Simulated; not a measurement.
# Angle-resolved view of monolayer T-MgBr2, strain +3 %, part 2 of 2

Wanted: the bands by layer, the work function or ionisation potential, and valence spectra of monolayer T-MgBr2, strain +3 %.

DFT, PBEsol, plane-wave PAW, scalar-relativistic; PAW set soft_1.

So far, gap on the k-mesh (eV): step 2 (relaxing the atoms) 4.74.

## Step 3: Layer-resolved bands, DOS and potential (continued)

A(k,E), top over k along the path and E. Zero: valence-band maximum.

Ten even steps from '_' (0.00 eV⁻¹) to '@' (2.51 eV⁻¹), each cell a mean:
```
................__....______..::______________________......
________________..____..::..____..........________....______
__________________....______....____________......__________
______________________::......______________________________
____________________________________________________________
____________________________________________________________
____________________________________________________________
____________________________________________________________
____________________________________________________________
____________________________________________________________
____________________________________________________________
____________________________________________________________
--::::::::::::==++**##@@@@@@##++============--------::::::--
..::::----====::::----::..::--======--::....::::::::::::....
::::::..__..::::--..__________..::....::::::::::::--::::::::
........::::::..__________________....______________........
----::::::............................::::::......::..::----
....::......__________________________..::..::....::........
____________________________________________________________
____________________________________________________________
____________________________________________________________
____________________________________________________________
```
Columns: k along the path (Å⁻¹) from 0 to 2.53; rows upwards: E (eV) from -5.31 to 6.61.

A(k,E), middle over k along the path and E. Zero: valence-band maximum.

Values in eV⁻¹, 12 rows by 16 columns, each cell a mean:
```
0.39 0.30 0.26 0.28 0.16 0.11 0.11 0.11 0.13 0.25 0.25 0.07 0.03 0.18 0.35 0.37
0.00 0.01 0.01 0.01 0.05 0.17 0.17 0.17 0.14 0.01 0.04 0.23 0.24 0.12 0.01 0.00
0.00 0.00 0.00 0.00 0.00 0.01 0.03 0.01 0.00 0.00 0.00 0.00 0.00 0.00 0.00 0.00
0.00 0.00 0.00 0.00 0.00 0.00 0.00 0.00 0.00 0.00 0.00 0.00 0.00 0.00 0.00 0.00
0.00 0.00 0.00 0.00 0.00 0.00 0.00 0.00 0.00 0.00 0.00 0.00 0.00 0.00 0.00 0.00
0.00 0.00 0.00 0.00 0.00 0.00 0.01 0.01 0.00 0.00 0.00 0.00 0.00 0.00 0.00 0.00
0.09 0.13 0.14 0.12 0.17 0.24 0.29 0.26 0.17 0.17 0.18 0.16 0.09 0.10 0.11 0.08
0.20 0.18 0.15 0.19 0.24 0.20 0.16 0.19 0.26 0.20 0.23 0.31 0.36 0.30 0.23 0.20
0.38 0.31 0.32 0.25 0.10 0.03 0.02 0.03 0.05 0.16 0.17 0.06 0.03 0.10 0.24 0.37
0.18 0.21 0.21 0.23 0.28 0.25 0.27 0.25 0.27 0.25 0.22 0.30 0.27 0.31 0.25 0.19
0.01 0.01 0.01 0.00 0.00 0.00 0.00 0.00 0.00 0.00 0.01 0.01 0.01 0.01 0.01 0.01
0.00 0.00 0.00 0.00 0.00 0.00 0.00 0.00 0.00 0.00 0.00 0.00 0.00 0.00 0.00 0.00
```
Columns: k along the path (Å⁻¹) from 0 to 2.53; rows upwards: E (eV) from -5.31 to 6.61.

Peaks of A(k,E) at the labelled points: for each region the eleven nearest the zero at most, each over 6 % of that point's highest, and the highest may be left out; weight and spread sum the levels within three half widths or 0.3 eV, so near peaks share levels. Peaks of the spectral function, the first 40 of 51 rows:

| point | weight on | E (eV) | A (1/eV) | weight near the peak | rms spread of levels (eV) |
| --- | --- | --- | --- | --- | --- |
| K | total | -2.77 | 6.454 | 1 | 0 |
| K | total | -2.21 | 12.66 | 2 | 0 |
| K | total | -1.49 | 6.422 | 1 | 0 |
| K | total | -0.41 | 12.53 | 2 | 0 |
| K | total | 6.51 | 6.267 | 1 | 0 |
| K | top | -2.77 | 1.879 | 0.291 | 0 |
| K | top | -2.21 | 3.773 | 0.595 | 0 |
| K | top | -1.49 | 2.409 | 0.376 | 0 |
| K | top | -0.41 | 4.041 | 0.645 | 0 |
| K | top | 6.51 | 1.438 | 0.229 | 0 |
| K | middle | -2.77 | 1.09 | 0.169 | 0 |
| K | middle | -2.21 | 2.355 | 0.373 | 0 |
| K | middle | -1.49 | 0.292 | 0.043 | 0 |
| K | middle | -0.41 | 1.743 | 0.278 | 0 |
| K | middle | 6.51 | 2.388 | 0.381 | 0 |
| Γ | total | -2.57 | 6.372 | 1 | 0 |
| Γ | total | -0.35 | 13.46 | 3 | 0.065 |
| Γ | total | -0.23 | 8.362 | 5 | 0.163 |
| Γ | total | 0.01 | 13.03 | 3 | 0.105 |
| Γ | total | 4.75 | 6.151 | 1 | 0 |
| Γ | total | 5.91 | 6.164 | 1 | 0 |
| Γ | top | -2.57 | 1.619 | 0.254 | 0 |
| Γ | top | -0.35 | 4.636 | 0.991 | 0.063 |
| Γ | top | -0.23 | 2.609 | 1.727 | 0.165 |
| Γ | top | 0.01 | 4.77 | 1.034 | 0.101 |
| Γ | top | 4.75 | 1.743 | 0.283 | 0 |
| Γ | top | 5.91 | 1.953 | 0.317 | 0 |
| Γ | middle | -2.57 | 2.045 | 0.321 | 0 |
| Γ | middle | -0.35 | 1.253 | 0.33 | 0.069 |
| Γ | middle | -0.23 | 1.105 | 0.45 | 0.145 |
| Γ | middle | 0.01 | 0.816 | 0.27 | 0.111 |
| Γ | middle | 4.75 | 1.075 | 0.175 | 0 |
| Γ | middle | 5.91 | 0.742 | 0.121 | 0 |
| M | total | -3.15 | 6.381 | 1 | 0 |
| M | total | -2.55 | 6.279 | 1 | 0 |
| M | total | -1.09 | 6.964 | 2 | 0.079 |
| M | total | -0.93 | 6.829 | 2 | 0.079 |
| M | total | -0.35 | 10.94 | 2 | 0.02 |
| M | total | 5.43 | 6.37 | 1 | 0 |
| M | top | -3.15 | 1.859 | 0.291 | 0 |

The DOS has structure finer than the step of the table below, so its rows give means over 1 eV, whole bins alone (the curve runs from -15.2 to 8.81 eV). Peaks (eV: height): total -12.8: 9.90, -2.5: 4.55, -1.0: 5.46, -0.2: 8.75; Br 4p -2.5: 3.95, -1.0: 5.33, -0.2: 8.67; Br 4s -12.8: 9.80; Mg 3s -13.3: 0.333, -2.9: 0.661, 6.0: 1.24, 6.4: 1.14; Mg 3p* 7.0: 2.57, 7.5: 4.21, 8.2: 3.92.

* holds the states left over by the projection beside any projected weight of its own. The DOS by E, zero at the valence-band maximum; means over each step; values in states/eV/cell:

| E (eV) | total | Br 4p | Br 4s | Mg 3s | Mg 3p* |
| --- | --- | --- | --- | --- | --- |
| -14 | 0.0247 | 1.2e-4 | 0.0193 | 0.00526 | 0 |
| -13 | 3.95 | 0.0169 | 3.76 | 0.168 | 0 |
| -12 | 0.0222 | 2.9e-5 | 0.0220 | 1.3e-4 | 0 |
| -11 | 0 | 0 | 0 | 0 | 0 |
| -10 | 0 | 0 | 0 | 0 | 0 |
| -9 | 0 | 0 | 0 | 0 | 0 |
| -8 | 0 | 0 | 0 | 0 | 0 |
| -7 | 0 | 0 | 0 | 0 | 0 |
| -6 | 0 | 0 | 0 | 0 | 0 |
| -5 | 0 | 0 | 0 | 0 | 0 |
| -4 | 1.0e-5 | 0 | 0 | 2.2e-6 | 0 |
| -3 | 1.93 | 1.52 | 0.0559 | 0.345 | 0.0155 |
| -2 | 2.39 | 2.27 | 0.0208 | 0.0464 | 0.0568 |
| -1 | 3.96 | 3.87 | 0.00454 | 0.0133 | 0.0745 |
| 0 | 3.72 | 3.68 | 0.00158 | 0.00263 | 0.0297 |
| 1 | 0 | 0 | 0 | 0 | 0 |
| 2 | 0 | 0 | 0 | 0 | 0 |
| 3 | 0 | 0 | 0 | 0 | 0 |
| 4 | 1.2e-4 | 1.8e-5 | 2.0e-5 | 7.7e-5 | 8.2e-6 |
| 5 | 0.248 | 0.0432 | 0.0253 | 0.146 | 0.0332 |
| 6 | 1.78 | 0.337 | 0.0645 | 0.924 | 0.459 |
| 7 | 1.87 | 0.0468 | 0.00708 | 0.102 | 1.71 |
| 8 | 3.51 | 0.0618 | 0.00440 | 0.0557 | 3.39 |

Sums over each group's atoms; a table of it gives point samples, which can step over narrow peaks. The DOS of the group by E, zero at the valence-band maximum; values in states/eV:

| E (eV) | layer 1: Br 4p | layer 3: Br 4p | layer 1: Br 4s | layer 3: Br 4s | layer 2: Mg 3s |
| --- | --- | --- | --- | --- | --- |
| -14 | 0 | 0 | 0 | 0 | 0 |
| -13 | 0.0145 | 0.0145 | 2.30 | 2.30 | 0.208 |
| -12 | 0 | 0 | 0 | 0 | 0 |
| -11 | 0 | 0 | 0 | 0 | 0 |
| -10 | 0 | 0 | 0 | 0 | 0 |
| -9 | 0 | 0 | 0 | 0 | 0 |
| -8 | 0 | 0 | 0 | 0 | 0 |
| -7 | 0 | 0 | 0 | 0 | 0 |
| -6 | 0 | 0 | 0 | 0 | 0 |
| -5 | 0 | 0 | 0 | 0 | 0 |
| -4 | 0 | 0 | 0 | 0 | 0 |
| -3 | 0.882 | 0.882 | 0.0192 | 0.0192 | 0.491 |
| -2 | 0.872 | 0.872 | 0.00180 | 0.00180 | 0.0102 |
| -1 | 2.24 | 2.24 | 0.00332 | 0.00332 | 0.0137 |
| 0 | 1.81 | 1.81 | 5.3e-4 | 5.3e-4 | 0.00183 |
| 1 | 0 | 0 | 0 | 0 | 0 |
| 2 | 0 | 0 | 0 | 0 | 0 |
| 3 | 0 | 0 | 0 | 0 | 0 |
| 4 | 0 | 0 | 0 | 0 | 0 |
| 5 | 0.0200 | 0.0200 | 0.0179 | 0.0179 | 0.147 |
| 6 | 0.201 | 0.201 | 0.0472 | 0.0472 | 1.10 |
| 7 | 0.0206 | 0.0206 | 0.00445 | 0.00445 | 0.0808 |
| 8 | 0.0321 | 0.0321 | 0.00247 | 0.00247 | 0.0610 |

This run's widths, added to any smearing of the DOS itself: Gaussian 0.3 eV, Lorentzian 0.05 eV plus 0.03 an eV of depth. Intensity against binding energy, zero at the valence-band maximum; values in % of the maximum within 13 eV:

| binding energy (eV) | 21.2 eV | 100 eV | 150 eV | 1486.7 eV | 8047.8 eV |
| --- | --- | --- | --- | --- | --- |
| -1 | 0.635 | 0.281 | 0.490 | 0.673 | 0.257 |
| 0 | 56.1 | 20.5 | 39.0 | 56.1 | 19.0 |
| 1 | 61.0 | 22.8 | 42.9 | 61.1 | 20.8 |
| 2 | 27.4 | 10.7 | 19.7 | 27.8 | 9.60 |
| 3 | 22.8 | 13.6 | 20.4 | 24.9 | 9.35 |
| 4 | 0.674 | 0.438 | 0.649 | 0.797 | 0.356 |
| 5 | 0.241 | 0.235 | 0.312 | 0.356 | 0.211 |
| 6 | 0.130 | 0.218 | 0.259 | 0.271 | 0.206 |
| 7 | 0.0825 | 0.253 | 0.280 | 0.272 | 0.246 |
| 8 | 0.0573 | 0.340 | 0.358 | 0.329 | 0.333 |
| 9 | 0.0423 | 0.516 | 0.529 | 0.472 | 0.511 |
| 10 | 0.0325 | 0.921 | 0.931 | 0.815 | 0.915 |
| 11 | 0.0258 | 2.17 | 2.18 | 1.89 | 2.16 |
| 12 | - | 10.9 | 10.9 | 9.44 | 10.9 |
| 13 | - | 87.6 | 87.5 | 75.4 | 87.1 |
| 14 | - | 7.05 | 7.04 | 6.02 | 6.92 |
| 15 | - | 1.74 | 1.74 | 1.50 | 1.72 |

Maxima picked by a test of local sharpness, so broad peaks and shoulders can be missing; peaks within 0.45 eV of a curve's cut are left out. Valence peaks, by row:

| photon energy (eV) | binding energy (eV) | height (% of the maximum within 13 eV) | main shell | its share (%) |
| --- | --- | --- | --- | --- |
| 21.2 | 2.413 | 44.59 | Br 4p | 99.7 |
| 21.2 | 1.013 | 61.45 | Br 4p | 99.98 |
| 21.2 | 0.2632 | 100 | Br 4p | 99.99 |
| 100 | 12.81 | 100 | Br 4s | 98.91 |
| 100 | 2.513 | 22.06 | Br 4p | 70.33 |
| 100 | 1.013 | 22.96 | Br 4p | 96.28 |
| 100 | 0.2632 | 36.49 | Br 4p | 98.6 |
| 150 | 12.81 | 100 | Br 4s | 98.98 |
| 150 | 2.463 | 35.92 | Br 4p | 85.2 |
| 150 | 1.013 | 43.2 | Br 4p | 98.37 |
| 150 | 0.2632 | 69.58 | Br 4p | 99.4 |
| 1487 | 12.81 | 86.36 | Br 4s | 99.37 |
| 1487 | 2.463 | 47.41 | Br 4p | 93.17 |
| 1487 | 1.013 | 61.61 | Br 4p | 99.56 |
| 1487 | 0.2632 | 100 | Br 4p | 99.84 |
| 8048 | 12.81 | 100 | Br 4s | 99.79 |
| 8048 | 2.463 | 17.97 | Br 4p | 82.86 |
| 8048 | 1.013 | 20.94 | Br 4p | 98.76 |
| 8048 | 0.2632 | 33.82 | Br 4p | 99.53 |

From the valence-band maximum. The planar mean, electrostatic potential by z:

| z (Å) | planar mean, electrostatic potential (eV) |
| --- | --- |
| 0.0 | 7.52 |
| 0.5 | 7.52 |
| 1.0 | 7.52 |
| 1.5 | 7.52 |
| 2.0 | 7.52 |
| 2.5 | 7.52 |
| 3.0 | 7.52 |
| 3.5 | 7.52 |
| 4.0 | 7.52 |
| 4.5 | 7.52 |
| 5.0 | 7.51 |
| 5.5 | 7.47 |
| 6.0 | 7.27 |
| 6.5 | 6.25 |
| 7.0 | 1.36 |
| 7.5 | -4.71 |
| 8.0 | -3.69 |
| 8.5 | -1.33 |
| 9.0 | -5.68 |
| 9.5 | -2.41 |
| 10.0 | -2.50 |
| 10.5 | -5.15 |
| 11.0 | -0.645 |
| 11.5 | 5.57 |
| 12.0 | 7.14 |
| 12.5 | 7.45 |
| 13.0 | 7.51 |
| 13.5 | 7.52 |
| 14.0 | 7.52 |
| 14.5 | 7.52 |
| 15.0 | 7.52 |
| 15.5 | 7.52 |
| 16.0 | 7.52 |
| 16.5 | 7.52 |
| 17.0 | 7.52 |
| 17.5 | 7.52 |

The intensity has structure finer than the step of the table below, so its rows give means over 1 eV, whole bins alone (the curve runs from -15.2 to 1.41 eV). Peaks (eV: height): Br K-beta valence -0.8: 100.0; Br K-beta valence, E along x -1.0: 99.6; Br K-beta valence, E along y -1.0: 99.6; Br K-beta valence, E along z -0.6: 103; Br L3-N1 -12.9: 99.8.

Shapes are the site's partial DOS without matrix elements, which overweights lines from ligand s bands. Intensity against emission energy less the core level's binding energy, zero at the valence-band maximum; means over each step; values in % of the unpolarised maximum:

| emission energy less the core level's binding energy (eV) | Br K-beta valence | Br K-beta valence, E along x | Br K-beta valence, E along y | Br K-beta valence, E along z | Br L3-N1 | Mg L2,3 |
| --- | --- | --- | --- | --- | --- | --- |
| -14 | 1.49 | 1.45 | 1.45 | 1.57 | 37.4 | 6.09 |
| -13 | 1.78 | 1.72 | 1.72 | 1.89 | 89.1 | 22.9 |
| -12 | 2.05 | 2.02 | 2.02 | 2.11 | 49.9 | 2.46 |
| -11 | 2.41 | 2.41 | 2.41 | 2.41 | 15.7 | 0.524 |
| -10 | 2.95 | 2.98 | 2.98 | 2.90 | 6.94 | 0.246 |
| -9 | 3.76 | 3.81 | 3.81 | 3.65 | 3.87 | 0.156 |
| -8 | 4.96 | 5.06 | 5.06 | 4.78 | 2.47 | 0.122 |
| -7 | 6.89 | 7.05 | 7.05 | 6.57 | 1.74 | 0.119 |
| -6 | 10.2 | 10.5 | 10.5 | 9.64 | 1.32 | 0.150 |
| -5 | 16.7 | 17.3 | 17.3 | 15.5 | 1.11 | 0.274 |
| -4 | 30.6 | 31.9 | 31.9 | 28.0 | 1.25 | 1.32 |
| -3 | 56.1 | 58.2 | 58.2 | 51.7 | 2.45 | 61.5 |
| -2 | 81.5 | 84.1 | 84.1 | 76.2 | 1.98 | 13.3 |
| -1 | 97.6 | 97.8 | 97.8 | 97.3 | 0.930 | 2.99 |
| 0 | 82.4 | 77.9 | 77.9 | 91.5 | 0.588 | 0.742 |

Shapes are the site's partial DOS without matrix elements, which overweights lines from ligand s bands. Emission peaks, by row:

| line | energy (eV) | height (%) |
| --- | --- | --- |
| Br K-beta valence | -0.8132 | 100 |
| Br K-beta valence, E along x | -0.9632 | 99.6 |
| Br K-beta valence, E along y | -0.9632 | 99.6 |
| Br K-beta valence, E along z | -0.5632 | 103.6 |
| Br L3-N1 | -12.86 | 100 |
| Mg L2,3 | -13.16 | 33 |
| Mg L2,3 | -2.813 | 100 |

The spectra weight each projected shell by its atomic cross section (Dirac–Hartree–Slater) and angular factor, for linear light with the analyser at 10° from the polarisation. Broadening, on top of any smearing of the DOS itself: a Gaussian of 0.3 eV and a Lorentzian of 0.05 eV plus 0.03 times the binding energy (full widths), Fermi edge at 77 K. Each atom is damped by exp[−depth/(λ cos θ)], θ = 30° from the normal, λ from the universal curve. Curves are cut 10 eV under the photon energy, above any shell that the free atom's threshold puts out of reach, or at the lower edge of the window: 11.2 eV at 21.2 eV, 15.2 eV at 100 eV, 15.2 eV at 150 eV, 15.2 eV at 1486.7 eV and 15.2 eV at 8047.8 eV. A star in tables and legends marks shells that hold the states left over by the projection (1.1 % of the filled ones), a stand-in for orbitals that the files don't project on. Dipole terms alone, which is rough above 3 keV; no background, satellites or final-state effects.

How the area divides among the shells (%):

| shell | 21.2 eV | 100 eV | 150 eV | 1486.7 eV | 8047.8 eV |
| --- | --- | --- | --- | --- | --- |
| Br 4s | 0.0 | 61.7 | 47.1 | 35.7 | 65.7 |
| Br 4p | 99.8 | 34.2 | 50.3 | 63.5 | 33.8 |
| Mg 3s | 0.1 | 3.6 | 2.3 | 0.8 | 0.5 |

Regions along c: top from 10.2 to 14.5 Å, middle from 8.5 to 9.7 Å.

States with weight above 0.08 nearest the zero at K of the zone, within the window kept, -3.2 to 6.6 eV (levels that the program groups as degenerate share a row):

| E (eV) | weight, total | weight, top | weight, middle |
| --- | --- | --- | --- |
| -2.77 | 1.00 | 0.29 | 0.17 |
| -2.21 | 2.00 | 0.59 | 0.37 |
| -1.50 | 1.00 | 0.38 | 0.04 |
| -0.41 | 2.00 | 0.65 | 0.28 |
| 6.50 | 1.00 | 0.23 | 0.38 |

States with weight above 0.08 nearest the zero at Γ of the zone, within the window kept, -3.2 to 6.6 eV (levels that the program groups as degenerate share a row):

| E (eV) | weight, total | weight, top | weight, middle |
| --- | --- | --- | --- |
| -2.58 | 1.00 | 0.25 | 0.32 |
| -0.36 | 2.00 | 0.69 | 0.18 |
| -0.22 | 1.00 | 0.30 | 0.15 |
| 0.00 | 2.00 | 0.74 | 0.12 |
| 4.74 | 1.00 | 0.28 | 0.17 |
| 5.90 | 1.00 | 0.32 | 0.12 |

States with weight above 0.08 nearest the zero at M of the zone, within the window kept, -3.2 to 6.6 eV (levels that the program groups as degenerate share a row):

| E (eV) | weight, total | weight, top | weight, middle |
| --- | --- | --- | --- |
| -3.16 | 1.00 | 0.29 | 0.18 |
| -2.54 | 1.00 | 0.32 | 0.16 |
| -1.10 | 1.00 | 0.33 | 0.12 |
| -0.94 | 1.00 | 0.31 | 0.17 |
| -0.37 | 1.00 | 0.30 | 0.17 |
| -0.33 | 1.00 | 0.38 | 0.04 |
| 5.43 | 1.00 | 0.23 | 0.29 |

The largest force component on a free atom is 0.029 eV/Å, so the atoms are at rest for these settings too.

## Step 4: Summary of results

```yaml
ionisation_potential: 7.52 eV
electron_affinity_kohn_sham: 2.79 eV
```

The valence top of monolayer T-MgBr2, strain +3 % lies 7.52 eV below the vacuum and the lowest empty level 2.79 eV. The gap on the path is direct at Γ. At 21.2 eV the valence spectrum has its highest listed peaks within 10.8 eV at 0.3 eV (Br 4p), 1.0 eV (Br 4p) and 2.4 eV (Br 4p). At 1486.7 eV the valence spectrum has its highest listed peaks within 13 eV at 0.3 eV (Br 4p), 1.0 eV (Br 4p), 2.5 eV (Br 4p) and 12.8 eV (Br 4s). The shell named is the one with most of the intensity, cross sections included, not always the one with most states there. In the main run, from 1486.7 eV towards hard X-rays the Br 4s share grows by 30 points, as its cross section falls more slowly with photon energy than those of the shells it gains on. The strain counts from the parent's lattice, not from this functional's own. The affinity uses the Kohn–Sham gap, which is too small, so the true affinity is lower and the true ionisation potential usually higher.

What the underlying runs cost (MgBr2, 3 atoms, cutoff 420 eV), all on 4 threads of Intel Xeon at 2.50GHz (Skylake/Cascade Lake), shared host:

| run | level | k-mesh | wall time |
| --- | --- | --- | --- |
| relaxation of atoms | PBEsol+D3(BJ) | 6×6×1 | 10 s |
| SCF, states at listed k-points and DOS | PBEsol | 12×12×1 | 11 s |

[Logs are printed without paths, hosts, clocks, repeated set-up lines and the standing remarks that a program may print on its own settings, such as how far it seeks lower states.]

[Hosts, paths, dates, database ids (printed as entryN), source tags and the programs' standing remarks are cut or masked in the printed files.]

[Maps of the electrostatic potential energy from the program leave out the sawtooth potential of an applied field or a dipole correction, so their vacuum need not be flat; work functions include it.]
